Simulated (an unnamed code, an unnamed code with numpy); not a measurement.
# BaO2: doping and the phonons, part 2 of 2

Does heavy doping soften BaO2? The cell was relaxed beforehand at this level; its volume lies 19.1 % under that of the starting entry.

unnamed code; DFT LDA, scalar-relativistic, plane waves, PAW.

So far. Step 2 (Tighter thresholds): Little changed from the start: no atom moved by 0.005 Å and no cell edge by 0.1 %. The relaxed cell has a, b, c = 3.883, 6.809, 3.441 Å (conventional setting).

## 6. Phonons, charge -0.12 e/cell

Input file input.yaml:

```yaml
crystal:
  lattice:
    - [1.9413969498, -3.4047285434, 0.0]
    - [1.9413969498, 3.4047285434, 0.0]
    - [0.0, 0.0, 3.4413778199]
  atoms:
    - { symbol: Ba, position: [0.0, 0.0, 0.0] }
    - { symbol: O, position: [0.3922613305, 0.6077386695, 0.5] }
    - { symbol: O, position: [0.6077386695, 0.3922613305, 0.5] }
total_charge: -0.12
kpoints:
  mp_grid: { grid: [10, 10, 10] }
hamiltonian:
  xc: lda
scf:
  occupations: { method: fermi_dirac, width: 0.05 }
  n_extra_bands: 9
output:
  eigenvalues: true
phonons:
  method: dfpt
```

The run is started by

```sh
$ dft run input.yaml --threads 4 --pin off --max-ram 8192MiB --backend cpu --events-out ev --progress --plain --runs-dir out
```

Numbers of over 12 decimals in the logs are rounded to 6 here.

The program printed:

```text
[...]
Crystal: 3 atoms, lattice volume = 45.495 Å³
Basis set: ecut = 420 eV, 911 PW (Γ), exchange–correlation on 54×54×48 points (8 copies of the dense FFT grid, shifted against one another)
Bands: 21, of which v1, the nominal top of the filled ones, is band 11 counted from 1 (10 counted from 0)
Symmetry: 8 space group operations
k-points: 186 of 1000 (irreducible under 4 space group operations, time reversal used)
[...]
k-point 2: bands = [... 7 lower, 5.2956, 5.8648, 7.9227, 9.2767, 12.5750, 14.1107, 14.6200, 15.7381, ... 6 higher]
  k-point 185: bands = [... 7 lower, 4.3112, 4.8116, 8.9236, 9.6893, 12.2777, 16.2385, 16.3289, 18.4495, ... 6 higher]
[...]
ASR residual: 1.094e-4 → 0.000e0 eV/Å²; symmetrization residual: 1.103e-6 eV/Å²
  ASR residual per site (eV/Å²): 5.91e-5 1.09e-4 1.09e-4
  Γ frequencies (cm⁻¹): 0.00 0.00 0.00 49.22 208.77 233.06 237.30 319.88 839.86
[...]
[key lines of the parts left out:]
SCF converged after 8 iterations
Free energy (F): -6889.196407 eV
Fermi energy:    12.138079 eV
```

Elapsed: 18 s, on 4 threads of Arm Neoverse V2, shared host; peak memory 0.74 GiB; 67 s of CPU time.

## 7. Ground state, charge -0.03 e/cell

Changes to input.yaml since step 6:

```diff
@@ -9,3 +9,3 @@
     - { symbol: O, position: [0.6077386695, 0.3922613305, 0.5] }
-total_charge: -0.12
+total_charge: -0.03
 kpoints:
@@ -18,4 +18,5 @@
 output:
+  forces: true
+  stress: true
   eigenvalues: true
-phonons:
-  method: dfpt
+  populations: true
```

The program printed:

```text
[...]
Crystal: 3 atoms, lattice volume = 45.495 Å³
Basis set: ecut = 420 eV, 911 PW (Γ)
Bands: 21, of which v1, the nominal top of the filled ones, is band 11 counted from 1 (10 counted from 0)
Symmetry: 8 space group operations
[...]
k-points: 186 of 1000
[...]
k-point 2: bands = [... 7 lower, 5.3294, 5.8913, 7.9641, 9.3205, 12.5957, 14.1478, 14.6506, 15.7749, ... 6 higher]
  k-point 185: bands = [... 7 lower, 4.3505, 4.8603, 8.9657, 9.7265, 12.3159, 16.2627, 16.3567, 18.4181, ... 6 higher]
--- Löwdin populations: 3 sites ---
  site symbol       q [e]
     0     Ba      8.2348
     1      O      6.6990
     2      O      6.6990
  spilling = 0.018033 (of n_electrons = 22.030000)
[key lines of the parts left out:]
SCF converged after 6 iterations
Free energy (F): -6890.274085 eV
Fermi energy:    11.775415 eV
P = ⅓ Tr σ = -0.7638 GPa (-7.638 kbar)
```

Wall time 2.4 s (4 threads); peak memory 0.43 GiB.

## 8. Phonons, charge -0.03 e/cell

Changes to input.yaml since step 7:

```diff
@@ -18,5 +18,4 @@
 output:
-  forces: true
-  stress: true
   eigenvalues: true
-  populations: true
+phonons:
+  method: dfpt
```

The program printed:

```text
[...]
Crystal: 3 atoms, lattice volume = 45.495 Å³
Basis set: ecut = 420 eV, 911 PW (Γ), exchange–correlation on 54×54×48 points (8 copies of the dense FFT grid, shifted against one another)
Bands: 21, of which v1, the nominal top of the filled ones, is band 11 counted from 1 (10 counted from 0)
Symmetry: 8 space group operations
k-points: 186 of 1000 (irreducible under 4 space group operations, time reversal used)
[...]
k-point 2: bands = [... 7 lower, 5.3294, 5.8913, 7.9641, 9.3205, 12.5957, 14.1478, 14.6506, 15.7748, ... 6 higher]
  k-point 185: bands = [... 7 lower, 4.3505, 4.8604, 8.9657, 9.7265, 12.3159, 16.2627, 16.3567, 18.4179, ... 6 higher]
[...]
ASR residual: 3.906e-5 → 0.000e0 eV/Å²; symmetrization residual: 1.073e-6 eV/Å²
  ASR residual per site (eV/Å²): 2.22e-5 3.91e-5 3.91e-5
  Γ frequencies (cm⁻¹): 0.00 0.00 0.00 58.70 187.26 200.05 216.65 285.26 876.57
[...]
[key lines of the parts left out:]
SCF converged after 8 iterations
Free energy (F): -6890.274087 eV
Fermi energy:    11.775367 eV
```

It took 18 s on 4 threads; peak memory 0.74 GiB; 66 s of CPU time.

## 9. Self-consistent run, charge 0 e/cell

Changes to input.yaml since step 8:

```diff
@@ -9,3 +9,2 @@
     - { symbol: O, position: [0.6077386695, 0.3922613305, 0.5] }
-total_charge: -0.03
 kpoints:
@@ -18,4 +17,5 @@
 output:
+  forces: true
+  stress: true
   eigenvalues: true
-phonons:
-  method: dfpt
+  populations: true
```

The program printed:

```text
[...]
Crystal: 3 atoms, lattice volume = 45.495 Å³
Basis set: ecut = 420 eV, 911 PW (Γ)
Bands: 20, of which v1, the nominal top of the filled ones, is band 11 counted from 1 (10 counted from 0)
Symmetry: 8 space group operations
[...]
k-points: 186 of 1000
[...]
k-point 2: bands = [... 7 lower, 5.3423, 5.9018, 7.9795, 9.3370, 12.6025, 14.1620, 14.6613, 15.7873, ... 5 higher]
  k-point 185: bands = [... 7 lower, 4.3653, 4.8792, 8.9814, 9.7409, 12.3300, 16.2719, 16.3669, 18.4074, ... 5 higher]
--- Löwdin populations: 3 sites ---
  site symbol       q [e]
     0     Ba      8.2343
     1      O      6.6980
     2      O      6.6980
  spilling = 0.016809 (of n_electrons = 22.000000)
[key lines of the parts left out:]
SCF converged after 6 iterations
Free energy (F): -6890.623067 eV
Fermi energy:    10.620649 eV
P = ⅓ Tr σ = -0.0005 GPa (-0.005 kbar)
```

Wall time 2.2 s (4 threads); peak memory 0.42 GiB; 8 s of CPU time.

At this level the gap is 1.68 eV on the k-mesh of the self-consistent run, which can miss the band edges.

## 10. Phonons, charge 0 e/cell

Changes to input.yaml since step 9:

```diff
@@ -17,5 +17,4 @@
 output:
-  forces: true
-  stress: true
   eigenvalues: true
-  populations: true
+phonons:
+  method: dfpt
```

The program printed:

```text
[...]
Crystal: 3 atoms, lattice volume = 45.495 Å³
Basis set: ecut = 420 eV, 911 PW (Γ), exchange–correlation on 54×54×48 points (8 copies of the dense FFT grid, shifted against one another)
Bands: 20, of which v1, the nominal top of the filled ones, is band 11 counted from 1 (10 counted from 0)
Symmetry: 8 space group operations
k-points: 186 of 1000 (irreducible under 4 space group operations, time reversal used)
[...]
k-point 2: bands = [... 7 lower, 5.3423, 5.9018, 7.9795, 9.3370, 12.6025, 14.1620, 14.6613, 15.7873, ... 5 higher]
  k-point 185: bands = [... 7 lower, 4.3653, 4.8792, 8.9814, 9.7409, 12.3300, 16.2719, 16.3669, 18.4074, ... 5 higher]
[...]
ASR residual: 4.046e-5 → 0.000e0 eV/Å²; symmetrization residual: 9.229e-7 eV/Å²
  ASR residual per site (eV/Å²): 2.42e-5 4.05e-5 4.05e-5
  Γ frequencies (cm⁻¹): 0.00 0.00 0.00 61.82 177.49 187.48 209.30 266.20 882.55
[...]
[key lines of the parts left out:]
SCF converged after 8 iterations
Free energy (F): -6890.623069 eV
Fermi energy:    10.620652 eV
```

Wall time 17 s (4 threads); peak memory 0.72 GiB.

## 11. Ground state, charge 0.03 e/cell

Changes to input.yaml since step 10:

```diff
@@ -9,2 +9,3 @@
     - { symbol: O, position: [0.6077386695, 0.3922613305, 0.5] }
+total_charge: 0.03
 kpoints:
@@ -17,4 +18,5 @@
 output:
+  forces: true
+  stress: true
   eigenvalues: true
-phonons:
-  method: dfpt
+  populations: true
```

The program printed:

```text
[...]
Crystal: 3 atoms, lattice volume = 45.495 Å³
Basis set: ecut = 420 eV, 911 PW (Γ)
Bands: 20, of which v1, the nominal top of the filled ones, is band 11 counted from 1 (10 counted from 0)
Symmetry: 8 space group operations
[...]
k-points: 186 of 1000
[...]
k-point 2: bands = [... 7 lower, 5.3230, 5.8706, 7.9497, 9.3103, 12.6183, 14.1410, 14.6755, 15.7985, ... 5 higher]
  k-point 185: bands = [... 7 lower, 4.3486, 4.8465, 8.9601, 9.7000, 12.3186, 16.2581, 16.3730, 18.4218, ... 5 higher]
--- Löwdin populations: 3 sites ---
  site symbol       q [e]
     0     Ba      8.2326
     1      O      6.6872
     2      O      6.6872
  spilling = 0.016520 (of n_electrons = 21.970000)
[key lines of the parts left out:]
SCF converged after 6 iterations
Free energy (F): -6890.914427 eV
Fermi energy:    9.631810 eV
P = ⅓ Tr σ = 0.6537 GPa (6.537 kbar)
```

Run time: 2.3 s. Hardware: 4 threads; peak memory 0.43 GiB.

## 12. Phonons, charge 0.03 e/cell

Changes to input.yaml since step 11:

```diff
@@ -18,5 +18,4 @@
 output:
-  forces: true
-  stress: true
   eigenvalues: true
-  populations: true
+phonons:
+  method: dfpt
```

The program printed:

```text
[...]
Crystal: 3 atoms, lattice volume = 45.495 Å³
Basis set: ecut = 420 eV, 911 PW (Γ), exchange–correlation on 54×54×48 points (8 copies of the dense FFT grid, shifted against one another)
Bands: 20, of which v1, the nominal top of the filled ones, is band 11 counted from 1 (10 counted from 0)
Symmetry: 8 space group operations
k-points: 186 of 1000 (irreducible under 4 space group operations, time reversal used)
[...]
k-point 2: bands = [... 7 lower, 5.3229, 5.8705, 7.9496, 9.3102, 12.6183, 14.1409, 14.6755, 15.7985, ... 5 higher]
  k-point 185: bands = [... 7 lower, 4.3485, 4.8464, 8.9600, 9.6999, 12.3185, 16.2581, 16.3730, 18.4217, ... 5 higher]
[...]
ASR residual: 5.223e-5 → 0.000e0 eV/Å²; symmetrization residual: 9.461e-7 eV/Å²
  ASR residual per site (eV/Å²): 1.94e-5 5.22e-5 5.22e-5
  Γ frequencies (cm⁻¹): 0.00 0.00 0.00 62.23 181.68 206.20 211.96 275.27 877.40
[...]
[key lines of the parts left out:]
SCF converged after 8 iterations
Free energy (F): -6890.914428 eV
Fermi energy:    9.631693 eV
```

Wall time 18 s (4 threads); peak memory 0.75 GiB; 66 s of CPU time.

## 13. Ground state, charge 0.12 e/cell

Changes to input.yaml since step 12:

```diff
@@ -9,3 +9,3 @@
     - { symbol: O, position: [0.6077386695, 0.3922613305, 0.5] }
-total_charge: 0.03
+total_charge: 0.12
 kpoints:
@@ -18,4 +18,5 @@
 output:
+  forces: true
+  stress: true
   eigenvalues: true
-phonons:
-  method: dfpt
+  populations: true
```

The program printed:

```text
[...]
Crystal: 3 atoms, lattice volume = 45.495 Å³
Basis set: ecut = 420 eV, 911 PW (Γ)
Bands: 20, of which v1, the nominal top of the filled ones, is band 11 counted from 1 (10 counted from 0)
Symmetry: 8 space group operations
[...]
k-points: 186 of 1000
[...]
k-point 2: bands = [... 7 lower, 5.2589, 5.7822, 7.8643, 9.2232, 12.6658, 14.0762, 14.7174, 15.8325, ... 5 higher]
  k-point 185: bands = [... 7 lower, 4.2918, 4.7476, 8.8893, 9.5828, 12.2837, 16.2187, 16.3884, 18.4663, ... 5 higher]
--- Löwdin populations: 3 sites ---
  site symbol       q [e]
     0     Ba      8.2272
     1      O      6.6549
     2      O      6.6549
  spilling = 0.015676 (of n_electrons = 21.880000)
[key lines of the parts left out:]
SCF converged after 6 iterations
Free energy (F): -6891.770790 eV
Fermi energy:    9.417559 eV
P = ⅓ Tr σ = 2.6350 GPa (26.350 kbar)
```

Elapsed: 2.4 s, on 4 threads; peak memory 0.43 GiB.

## 14. Phonons, charge 0.12 e/cell

Changes to input.yaml since step 13:

```diff
@@ -18,5 +18,4 @@
 output:
-  forces: true
-  stress: true
   eigenvalues: true
-  populations: true
+phonons:
+  method: dfpt
```

The program printed:

```text
[...]
Crystal: 3 atoms, lattice volume = 45.495 Å³
Basis set: ecut = 420 eV, 911 PW (Γ), exchange–correlation on 54×54×48 points (8 copies of the dense FFT grid, shifted against one another)
Bands: 20, of which v1, the nominal top of the filled ones, is band 11 counted from 1 (10 counted from 0)
Symmetry: 8 space group operations
k-points: 186 of 1000 (irreducible under 4 space group operations, time reversal used)
[...]
k-point 2: bands = [... 7 lower, 5.2589, 5.7821, 7.8642, 9.2231, 12.6658, 14.0761, 14.7174, 15.8325, ... 5 higher]
  k-point 185: bands = [... 7 lower, 4.2917, 4.7475, 8.8892, 9.5827, 12.2836, 16.2187, 16.3883, 18.4664, ... 5 higher]
[...]
ASR residual: 1.451e-5 → 0.000e0 eV/Å²; symmetrization residual: 9.626e-7 eV/Å²
  ASR residual per site (eV/Å²): 8.77e-6 1.45e-5 1.45e-5
  Γ frequencies (cm⁻¹): 0.00 0.00 0.00 65.39 191.87 220.10 253.55 303.67 862.48
[...]
[key lines of the parts left out:]
SCF converged after 9 iterations
Free energy (F): -6891.770791 eV
Fermi energy:    9.417431 eV
```

Wall time 18 s (4 threads); peak memory 0.73 GiB.

## 15. Self-consistent run, charge 0.3 e/cell

Changes to input.yaml since step 14:

```diff
@@ -9,3 +9,3 @@
     - { symbol: O, position: [0.6077386695, 0.3922613305, 0.5] }
-total_charge: 0.12
+total_charge: 0.3
 kpoints:
@@ -18,4 +18,5 @@
 output:
+  forces: true
+  stress: true
   eigenvalues: true
-phonons:
-  method: dfpt
+  populations: true
```

The program printed:

```text
[...]
Crystal: 3 atoms, lattice volume = 45.495 Å³
Basis set: ecut = 420 eV, 911 PW (Γ)
Bands: 20, of which v1, the nominal top of the filled ones, is band 11 counted from 1 (10 counted from 0)
Symmetry: 8 space group operations
[...]
k-points: 186 of 1000
[...]
k-point 2: bands = [... 7 lower, 5.1182, 5.6104, 7.6946, 9.0332, 12.7619, 13.9352, 14.8013, 15.9029, ... 5 higher]
  k-point 185: bands = [... 7 lower, 4.1634, 4.5438, 8.7328, 9.3524, 12.2061, 16.1454, 16.4150, 18.5600, ... 5 higher]
--- Löwdin populations: 3 sites ---
  site symbol       q [e]
     0     Ba      8.2162
     1      O      6.5892
     2      O      6.5892
  spilling = 0.014079 (of n_electrons = 21.700000)
[key lines of the parts left out:]
SCF converged after 6 iterations
Free energy (F): -6893.436696 eV
Fermi energy:    9.101244 eV
P = ⅓ Tr σ = 6.6213 GPa (66.213 kbar)
```

It took 2.3 s on 4 threads; peak memory 0.43 GiB.

## 16. Phonons, charge 0.3 e/cell

Changes to input.yaml since step 15:

```diff
@@ -18,5 +18,4 @@
 output:
-  forces: true
-  stress: true
   eigenvalues: true
-  populations: true
+phonons:
+  method: dfpt
```

The program printed:

```text
[...]
Crystal: 3 atoms, lattice volume = 45.495 Å³
Basis set: ecut = 420 eV, 911 PW (Γ), exchange–correlation on 54×54×48 points (8 copies of the dense FFT grid, shifted against one another)
Bands: 20, of which v1, the nominal top of the filled ones, is band 11 counted from 1 (10 counted from 0)
Symmetry: 8 space group operations
k-points: 186 of 1000 (irreducible under 4 space group operations, time reversal used)
[...]
k-point 2: bands = [... 7 lower, 5.1182, 5.6104, 7.6946, 9.0332, 12.7619, 13.9352, 14.8012, 15.9028, ... 5 higher]
  k-point 185: bands = [... 7 lower, 4.1634, 4.5438, 8.7328, 9.3524, 12.2061, 16.1454, 16.4150, 18.5600, ... 5 higher]
[...]
ASR residual: 8.270e-5 → 0.000e0 eV/Å²; symmetrization residual: 8.526e-7 eV/Å²
  ASR residual per site (eV/Å²): 5.18e-5 8.27e-5 8.27e-5
  Γ frequencies (cm⁻¹): 0.00 0.00 0.00 76.42 207.68 235.98 317.67 343.01 833.44
[...]
[key lines of the parts left out:]
SCF converged after 8 iterations
Free energy (F): -6893.436697 eV
Fermi energy:    9.101238 eV
```

Wall time 18 s (4 threads); peak memory 0.73 GiB.

## 17. The series

This step: DFT LDA, scalar-relativistic, plane waves, PAW (unnamed code with numpy post-processing).

At the cell of the ground state; adiabatic phonons, no LO-TO term. Series, by row:

```csv
cell charge x on a uniform background (positive: holes) (e/cell),carriers (cm^-3),pressure change (GPa),gap between the band sets (eV),Fermi level - valence top (eV),largest force component (eV/Å),highest Γ mode (cm⁻¹),lowest optical Γ mode (cm⁻¹),lowest mode off Γ (cm⁻¹)
-0.3,6.59e21,-6.03,1.72,2.913,0.4873,637,31.9,-
-0.12,2.64e21,-2.85,1.721,2.449,0.0537,839.9,49.2,-
-0.03,6.59e20,-0.762,1.693,2.049,0.0035,876.6,58.7,-
0,0,0.001,1.681,-,6.00e-4,882.5,61.8,-
0.03,6.59e20,0.655,1.739,-0.0682,0.0961,877.4,62.2,-
0.12,2.64e21,2.636,1.907,-0.1653,0.3944,862.5,65.4,-
0.3,6.59e21,6.623,2.243,-0.2512,1.017,833.4,76.4,-
```

Table of frequency by cell charge x on a uniform background (positive: holes):

```csv
cell charge x on a uniform background (positive: holes) (e/cell),highest Γ mode (cm⁻¹),lowest optical Γ mode (cm⁻¹)
-0.300,637,31.9
-0.120,840,49.2
-0.030,877,58.7
0.000,882,61.8
0.030,877,62.2
0.120,862,65.4
0.300,833,76.4
```

## 18. Results

| Item | Value |
| --- | --- |
| cell charge x on a uniform background (positive: holes) (e/cell), first and last | -0.3 and 0.3 |
| pressure change (GPa), first and last | -6.03 and 6.623 |
| gap between the band sets (eV), first and last | 1.720 and 2.243 |
| Fermi level - valence top (eV), first and last | 2.913 and -0.2512 |
| largest force component (eV/Å), first and last | 0.4873 and 1.017 |
| highest Γ mode (cm⁻¹), first and last | 637 and 833.4 |
| lowest optical Γ mode (cm⁻¹), first and last | 31.9 and 76.4 |

**Reading.** With electrons at 6.6e21 cm⁻³ the highest zone-centre frequency falls by 27.8 %. With holes at 6.6e21 cm⁻³ the highest zone-centre frequency falls by 5.6 %. The highest zone-centre frequency goes from 882 to 833 cm⁻¹ at the last point. Frequencies are ranked by size, not followed by pattern, so where modes cross a single mode can soften far more than these figures show. In the members of the series only the zone centre was solved for the phonons. The ions stay at the places of the neutral crystal. The added charge is neutralised by a uniform background, so no dopant atoms are present, and the pressure of such a cell depends on that convention. Spin–orbit coupling is left out, which can shift and split bands of the heavier elements.

[Launcher and loader lines and one remark on files are left out of these logs.]

[Logs are printed without paths, hosts, clocks, repeated set-up lines and the standing remarks that a program may print on its own settings, such as how far it seeks lower states.]

[Hosts, paths, dates, database ids (printed as entryN), source tags and the programs' standing remarks are cut or masked in the printed files.]
